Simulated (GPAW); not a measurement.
# SiC (Moissanite): what the settings do to the optical spectrum, part 2 of 2

Aim: to see which settings the spectrum of SiC (Moissanite) depends on, and what each costs.

GPAW 26.7.0; DFT, PBE, plane-wave PAW (GPAW data sets), scalar-relativistic, RPA, optical limit.

So far, electronic dielectric constant ε∞, mean over x, y and z (by symmetry where fewer were run): step 4 (dielectric function, RPA) 6.80.

## 8. Scissors of 1.6 eV

df.py reads:

```python
from gpaw.response.df import DielectricFunction

df = DielectricFunction('full.gpw', frequencies={'type': 'nonlinear', 'domega0': 0.03, 'omega2': 8},
                        ecut=50,
                        eta=0.15,
                        nbands=29,
                        eshift=1.6,
                        txt='df.txt')
for direction in ['x', 'z']:
    df.get_dielectric_function(xc='RPA', direction=direction, filename=f'df_{direction}.csv')
```

On the command line:

```
$ OMP_NUM_THREADS=1 python df.py
```

Numbers of over 12 decimals in the logs are rounded to 6 here.

The program printed:

```text
Using integrator: PointIntegrator
NonLinearFrequencyDescriptor(from 0.000 to 45.857 eV, 454 points)
Nonperiodic BCs:  [False False False]
Using integrator: PointIntegrator
NonLinearFrequencyDescriptor(from 0.000 to 45.857 eV, 454 points)
Nonperiodic BCs:  [False False False]

Calculating chi0 body with:
    Ground state adapter containing:
    Number of spins: 1
    Number of kpoints: 864
    Number of irreducible kpoints: 100
    Number of completely occupied states: 8
    Number of partially occupied states: 8

    Linear response parametrization:
    q_c: [0.0, 0.0, 0.0]
[...]
Calculating chi0 optical extensions with:
    Ground state adapter containing:
    Number of spins: 1
    Number of kpoints: 864
    Number of irreducible kpoints: 100
    Number of completely occupied states: 8
    Number of partially occupied states: 8

    Linear response parametrization:
    Number of frequency points: 454
    Planewave cutoff: 50.0
    Number of bands: 29
    Number of planewaves: 35
    Broadening (eta): 0.15
Integrating chi0 head and wings.

Symmetries of q_c:
    Direct symmetries (Uq -> q): 6
    Indirect symmetries (TUq -> q): 6
In total 12 allowed symmetries.

100 groups of equivalent kpoints. 88.425926% reduction.

Integral kind: spectral function wings
```

The job ended after 4.9 s (1 thread of AMD EPYC 9R14 (Zen 4), shared host; peak memory 0.23 GiB).

Read-outs, printed or worked out from the files:

| Property | Result |
| --- | --- |
| electronic dielectric constant ε∞, mean over x, y and z (by symmetry where fewer were run) | 5.804 |
| main peak of Im epsilon, first axis | 7.874 eV |

The runs together, line E ∥ x. The Im ε, E ∥ x by photon energy; read off at these points:

| photon energy (eV) | base run | scissors of 1.6 eV |
| --- | --- | --- |
| 0.00 | 0 | 0 |
| 0.50 | 0.0154 | 0.00830 |
| 1.00 | 0.0318 | 0.0169 |
| 1.50 | 0.0505 | 0.0263 |
| 2.00 | 0.0733 | 0.0369 |
| 2.50 | 0.103 | 0.0493 |
| 3.00 | 0.144 | 0.0645 |
| 3.50 | 0.208 | 0.0838 |
| 4.00 | 0.323 | 0.110 |
| 4.50 | 0.630 | 0.147 |
| 5.00 | 2.32 | 0.203 |
| 5.50 | 4.39 | 0.302 |
| 6.00 | 13.1 | 0.541 |
| 6.28 | 15.9 | 0.929 |
| 6.50 | 13.7 | 1.76 |
| 7.00 | 14.2 | 3.75 |
| 7.32 | 15.2 | 7.14 |
| 7.50 | 13.2 | 11.2 |
| 7.85 | 10.6 | 15.9 |
| 8.00 | 10.9 | 14.8 |
| 8.50 | 9.95 | 14.2 |
| 9.00 | 9.09 | 14.6 |
| 9.50 | 6.20 | 10.7 |
| 10.00 | 6.03 | 10.1 |
| 10.50 | 4.90 | 8.79 |
| 11.00 | 4.41 | 7.04 |
| 11.50 | 3.46 | 6.23 |
| 12.00 | 3.08 | 4.81 |
| 12.50 | 2.19 | 4.78 |
| 13.00 | 2.27 | 3.58 |
| 13.50 | 2.07 | 3.09 |

ε∞ goes from 6.80 to 5.80 and the main peak goes from 6.27 to 7.87 eV, at about the same cost with the bands' step included (this step alone took 4.9 s, against 4.9 s).

## 9. Scissors of 2 eV

df.py: that of step 8 with these lines changed.

```diff
@@ -6,3 +6,3 @@
                         nbands=29,
-                        eshift=1.6,
+                        eshift=2.0,
                         txt='df.txt')
```

On the command line:

```
$ OMP_NUM_THREADS=1 python df.py
```

The program printed:

```text
Using integrator: PointIntegrator
NonLinearFrequencyDescriptor(from 0.000 to 45.857 eV, 454 points)
Nonperiodic BCs:  [False False False]
Using integrator: PointIntegrator
NonLinearFrequencyDescriptor(from 0.000 to 45.857 eV, 454 points)
Nonperiodic BCs:  [False False False]

Calculating chi0 body with:
    Ground state adapter containing:
    Number of spins: 1
    Number of kpoints: 864
    Number of irreducible kpoints: 100
    Number of completely occupied states: 8
    Number of partially occupied states: 8

    Linear response parametrization:
    q_c: [0.0, 0.0, 0.0]
[...]
Calculating chi0 optical extensions with:
    Ground state adapter containing:
    Number of spins: 1
    Number of kpoints: 864
    Number of irreducible kpoints: 100
    Number of completely occupied states: 8
    Number of partially occupied states: 8

    Linear response parametrization:
    Number of frequency points: 454
    Planewave cutoff: 50.0
    Number of bands: 29
    Number of planewaves: 35
    Broadening (eta): 0.15
Integrating chi0 head and wings.

Symmetries of q_c:
    Direct symmetries (Uq -> q): 6
    Indirect symmetries (TUq -> q): 6
In total 12 allowed symmetries.

100 groups of equivalent kpoints. 88.425926% reduction.

Integral kind: spectral function wings
```

It took 4.9 s on 1 thread; peak memory 0.23 GiB.

Read-outs, printed or worked out from the files:

| Item | Value |
| --- | --- |
| electronic dielectric constant ε∞, mean over x, y and z (by symmetry where fewer were run) | 5.610 |
| main peak of Im epsilon, first axis | 8.276 eV |

The runs together, line E ∥ x. The Im ε, E ∥ x by photon energy; read off at these points:

| photon energy (eV) | base run | scissors of 2 eV |
| --- | --- | --- |
| 0.00 | 0 | 0 |
| 0.50 | 0.0154 | 0.00726 |
| 1.00 | 0.0318 | 0.0148 |
| 1.50 | 0.0505 | 0.0229 |
| 2.00 | 0.0733 | 0.0319 |
| 2.50 | 0.103 | 0.0423 |
| 3.00 | 0.144 | 0.0549 |
| 3.50 | 0.208 | 0.0704 |
| 4.00 | 0.323 | 0.0906 |
| 4.50 | 0.630 | 0.118 |
| 5.00 | 2.32 | 0.158 |
| 5.50 | 4.39 | 0.220 |
| 6.00 | 13.1 | 0.334 |
| 6.28 | 15.9 | 0.456 |
| 6.50 | 13.7 | 0.640 |
| 7.00 | 14.2 | 2.33 |
| 7.32 | 15.2 | 3.29 |
| 7.50 | 13.2 | 4.41 |
| 8.00 | 10.9 | 13.1 |
| 8.27 | 10.7 | 15.9 |
| 8.50 | 9.95 | 13.8 |
| 9.00 | 9.09 | 14.3 |
| 9.50 | 6.20 | 13.3 |
| 10.00 | 6.03 | 10.9 |
| 10.50 | 4.90 | 9.99 |
| 11.00 | 4.41 | 9.13 |
| 11.50 | 3.46 | 6.26 |
| 12.00 | 3.08 | 6.06 |
| 12.50 | 2.19 | 4.93 |
| 13.00 | 2.27 | 4.45 |
| 13.50 | 2.07 | 3.49 |

ε∞ goes from 6.80 to 5.61 and the main peak goes from 6.27 to 8.28 eV, at about the same cost with the bands' step included (this step alone took 4.9 s, against 4.9 s).

## 10. The ladder

Times include the step that made the bands; memory is that of the last step alone.

Times are for 1 thread of AMD EPYC 9R14 (Zen 4), shared host. Results by setting:

| no. | run | electronic dielectric constant ε∞, mean over x, y and z (by symmetry where fewer were run) | main peak of Im epsilon, first axis (eV) | time | memory (GiB) |
| --- | --- | --- | --- | --- | --- |
| 1 | dielectric function, RPA | 6.799 | 6.275 | 39 s | 0.23 |
| 2 | scissors of 0.4 eV | 6.511 | 6.675 | 39 s | 0.23 |
| 3 | scissors of 0.8 eV | 6.252 | 7.072 | 39 s | 0.23 |
| 4 | scissors of 1.2 eV | 6.018 | 7.472 | 39 s | 0.23 |
| 5 | scissors of 1.6 eV | 5.804 | 7.874 | 39 s | 0.23 |
| 6 | scissors of 2 eV | 5.610 | 8.276 | 39 s | 0.23 |

## 11. Results

| Quantity | Value |
| --- | --- |
| electronic dielectric constant ε∞, mean over x, y and z (by symmetry where fewer were run) (RPA) | 6.80 |
| main peak of Im epsilon, first axis | 6.27 eV |

**Reading.** ε∞ moves most in “scissors of 2 eV” (-17 %), “scissors of 1.6 eV” (-15 %) and “scissors of 1.2 eV” (-11 %). On the mesh the gap is 2.32 eV and the least direct gap 4.07 eV, so on this mesh the band edges lie at different points. Across the runs of step 10 the electronic dielectric constant ε∞, mean over x, y and z (by symmetry where fewer were run) runs from 5.61 (scissors of 2 eV) to 6.80 (dielectric function, RPA). Excitons and phonon-assisted transitions are missing; PBE gaps are as a rule too small, which pulls the onset down and ε∞ up. The sum runs over mesh points, so small or evenly spaced maxima can still be ripples of the mesh.

[Machine, clock and banner lines and Python warnings are left out of the logs.]

[Logs are printed without paths, hosts, clocks, repeated set-up lines and the standing remarks that a program may print on its own settings, such as how far it seeks lower states.]

[Hosts, paths, dates, database ids (printed as entryN), source tags and the programs' standing remarks are cut or masked in the printed files.]
